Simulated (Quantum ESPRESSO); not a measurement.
# Angle-resolved view of the (211) face of fcc Al (16-atom slab)

Wanted: the bands by layer, the work function or ionisation potential, and valence spectra of the (211) face of fcc Al (16-atom slab).

Method: DFT, PBEsol, plane waves, ultrasoft GBRV pseudopotentials, scalar-relativistic, in Quantum ESPRESSO 7.5.

## (1) The structure

Symmetry: Fm-3m, No. 225, cubic system. The conventional cell has a = 4.050 Å, b = 4.050 Å, c = 4.050 Å, α = 90.00°, β = 90.00°, γ = 90.00°. Nearest to Al lie 12 Al at 2.86 Å.

## (2) The crystal that the slab is cut from: self-consistent run

The crystal itself, as given and without relaxation, is the reference for what the surface changes.

scf.in reads:

```
&control
  calculation = 'scf'
  prefix = 'pes'
  outdir = './tmp'
  pseudo_dir = './pp'
  tprnfor = .true.
  tstress = .true.
/
&system
  ibrav = 0
  nat = 1
  ntyp = 1
  ecutwfc = 40.0
  ecutrho = 200.0
  occupations = 'smearing'
  nbnd = 14
  smearing = 'fd'
  degauss = 0.00367
/
&electrons
  conv_thr = 6e-09
  mixing_beta = 0.5
  electron_maxstep = 120
/
ATOMIC_SPECIES
Al 26.9815 al_pbesol_v1.uspp.F.UPF
CELL_PARAMETERS angstrom
 0.000000000 2.024805000 2.024805000
 2.024805000 0.000000000 2.024805000
 2.024805000 2.024805000 0.000000000
ATOMIC_POSITIONS crystal
Al 0.000000000 0.000000000 0.000000000
K_POINTS automatic
16 16 16 0 0 0
```

The run is started by

```console
> OMP_NUM_THREADS=1 mpirun -n 4 pw.x -nk 4 -in scf.in > scf.out
```

Log:

```text
Program PWSCF v.7.5 starts

     This program is part of the open-source Quantum ESPRESSO suite
     for quantum simulation of materials; please cite
         "P. Giannozzi et al., J. Phys.:Condens. Matter 21 395502 (2009);
         "P. Giannozzi et al., J. Phys.:Condens. Matter 29 465901 (2017);
         "P. Giannozzi et al., J. Chem. Phys. 152 154105 (2020);
          URL
     in publications or presentations arising from this work. More details at

     Parallel version (MPI & OpenMP), running on       4 processor cores
     Number of MPI processes:                 4
     Threads/MPI process:                     1

     MPI processes distributed on     1 nodes
     19256 MiB available memory on the printing compute node when the environment starts

     Current dimensions of program PWSCF are:
     Max number of different atomic species (ntypx) = 10
     Max number of k-points (npk) =  40000
     Max angular momentum in pseudopotentials (lmaxx) =  4
     Message from routine setup:
     using ibrav=0 with symmetry is DISCOURAGED, use correct ibrav instead

     K-points division:     npool     =       4
     Subspace diagonalization in iterative solution of the eigenvalue problem:
     a serial algorithm will be used

     G-vector sticks info
     --------------------
     sticks:   dense  smooth     PW     G-vecs:    dense   smooth      PW
     Sum         409     313    109                 5329     3839     749

     Using Slab Decomposition

     bravais-lattice index     =            0
     lattice parameter (alat)  =       5.4112  a.u.
     unit-cell volume          =     112.0408 (a.u.)^3
     number of atoms/cell      =            1
     number of atomic types    =            1
     number of electrons       =         3.00
     number of Kohn-Sham states=           14
     kinetic-energy cutoff     =      40.0000  Ry
     charge density cutoff     =     200.0000  Ry
     scf convergence threshold =      6.0E-09
     mixing beta               =       0.5000
     number of iterations used =            8  plain     mixing
     Exchange-correlation= SLA  PW   PSX  PSC
                           (   1   4  10   8   0   0   0)

     celldm(1)=   5.411243  celldm(2)=   0.000000  celldm(3)=   0.000000
     celldm(4)=   0.000000  celldm(5)=   0.000000  celldm(6)=   0.000000

     crystal axes: (cart. coord. in units of alat)
               a(1) = (   0.000000   0.707107   0.707107 )
               a(2) = (   0.707107   0.000000   0.707107 )
               a(3) = (   0.707107   0.707107   0.000000 )

     reciprocal axes: (cart. coord. in units 2 pi/alat)
               b(1) = ( -0.707107  0.707107  0.707107 )
               b(2) = (  0.707107 -0.707107  0.707107 )
               b(3) = (  0.707107  0.707107 -0.707107 )

     PseudoPot. # 1 for Al read from file:
     ./pp/al_pbesol_v1.uspp.F.UPF
     Pseudo is Ultrasoft + core correction, Zval =  3.0
     Generated by new atomic code, or converted to UPF format
     Using radial grid of  893 points,  3 beta functions with:
                l(1) =   0
                l(2) =   1
                l(3) =   2
     Q(r) pseudized with  8 coefficients,  rinner =    0.900   0.900   0.900
                                                       0.900   0.900

     atomic species   valence    mass     pseudopotential
     Al                3.00    26.98150     Al( 1.00)

     48 Sym. Ops., with inversion, found

   Cartesian axes

     site n.     atom                  positions (alat units)
         1        Al     tau(   1) = (   0.0000000   0.0000000   0.0000000  )

     number of k points=   145  Fermi-Dirac smearing, width (Ry)=  0.0037

     Number of k-points >= 100: set verbosity='high' to print them.

     Dense  grid:     5329 G-vectors     FFT dimensions: (  25,  25,  25)

     Smooth grid:     3839 G-vectors     FFT dimensions: (  24,  24,  24)

     Estimated max dynamical RAM per process >       9.11 MB

     Estimated total dynamical RAM >      32.54 MB

     Initial potential from superposition of free atoms

     starting charge       2.9976, renormalised to       3.0000
     Starting wfcs are    4 randomized atomic wfcs +   10 random wfcs

     total cpu time spent up to now is        0.3 secs

     per-process dynamical memory:    11.5 Mb

     Self-consistent Calculation

     iteration #  1     ecut=    40.00 Ry     beta= 0.50
     Davidson diagonalization with overlap
     ethr =  1.00E-02,  avg # of iterations =  6.4

     Threshold (ethr) on eigenvalues was too large:
     Diagonalizing with lowered threshold

     Davidson diagonalization with overlap
     ethr =  1.99E-04,  avg # of iterations =  1.4

     total cpu time spent up to now is        1.4 secs

     total energy              =      -6.66496017 Ry
     estimated scf accuracy    <       0.00597585 Ry

     iteration #  2     ecut=    40.00 Ry     beta= 0.50
     Davidson diagonalization with overlap
     ethr =  1.99E-04,  avg # of iterations =  1.0

     total cpu time spent up to now is        1.8 secs

     total energy              =      -6.66454238 Ry
     estimated scf accuracy    <       0.00122590 Ry

     iteration #  3     ecut=    40.00 Ry     beta= 0.50
     Davidson diagonalization with overlap
     ethr =  4.09E-05,  avg # of iterations =  1.6

     total cpu time spent up to now is        2.1 secs

     total energy              =      -6.66459192 Ry
     estimated scf accuracy    <       0.00000294 Ry

     iteration #  4     ecut=    40.00 Ry     beta= 0.50
     Davidson diagonalization with overlap
     ethr =  9.81E-08,  avg # of iterations =  2.7

     total cpu time spent up to now is        2.5 secs

     total energy              =      -6.66459207 Ry
     estimated scf accuracy    <       0.00000002 Ry

     iteration #  5     ecut=    40.00 Ry     beta= 0.50
     Davidson diagonalization with overlap
     ethr =  6.01E-10,  avg # of iterations =  1.5

     total cpu time spent up to now is        2.9 secs

     End of self-consistent calculation

     Number of k-points >= 100: set verbosity='high' to print the bands.

     the Fermi energy is     7.8209 ev

!    total energy              =      -6.66459207 Ry
     estimated scf accuracy    <          8.0E-10 Ry
     smearing contrib. (-TS)   =      -0.00017550 Ry
     internal energy E=F+TS    =      -6.66441657 Ry

     The total energy is F=E-TS. E is the sum of the following terms:
     one-electron contribution =       2.96793470 Ry
     hartree contribution      =       0.00820621 Ry
     xc contribution           =      -4.24847258 Ry
     ewald contribution        =      -5.39208489 Ry

     convergence has been achieved in   5 iterations

     Forces acting on atoms (cartesian axes, Ry/au):

     atom    1 type  1   force =     0.00000000    0.00000000    0.00000000

     Total force =     0.000000     Total SCF correction =     0.000000

     Computing stress (Cartesian axis) and pressure

          total   stress  (Ry/bohr**3)                   (kbar)     P=      -21.02
  -0.00014287  -0.00000000   0.00000000          -21.02       -0.00        0.00
  -0.00000000  -0.00014287  -0.00000000           -0.00      -21.02       -0.00
   0.00000000   0.00000000  -0.00014287            0.00        0.00      -21.02

     XML data file, charge density, pseudopotentials, collected wavefunctions

     Called by init_run:

     Called by electrons:

     Called by c_bands:

     Called by *egterg:

     Called by h_psi:
                                        0.00s GPU  (     740 calls)

     General routines

     Parallel routines

=------------------------------------------------------------------------------=
   JOB DONE.
=------------------------------------------------------------------------------=
```

Elapsed: 3.5 s, on 4 MPI ranks of Arm Neoverse V1, shared host; 14 s of CPU time.

Numbers from this step:

```yaml
free_energy: -90.6764 eV
fermi_energy: 7.821 eV
pressure: -2.102 GPa
```

The run ends at a pressure of -2.10 GPa.

(Continued in part 2 of 7.)

[Logs are printed without paths, hosts, clocks, repeated set-up lines and the standing remarks that a program may print on its own settings, such as how far it seeks lower states.]

[Hosts, paths, dates, database ids (printed as entryN), source tags and the programs' standing remarks are cut or masked in the printed files.]

[Maps of the electrostatic potential energy from the unnamed code leave out the sawtooth potential of an applied field or a dipole correction, so their vacuum need not be flat; work functions include it.]
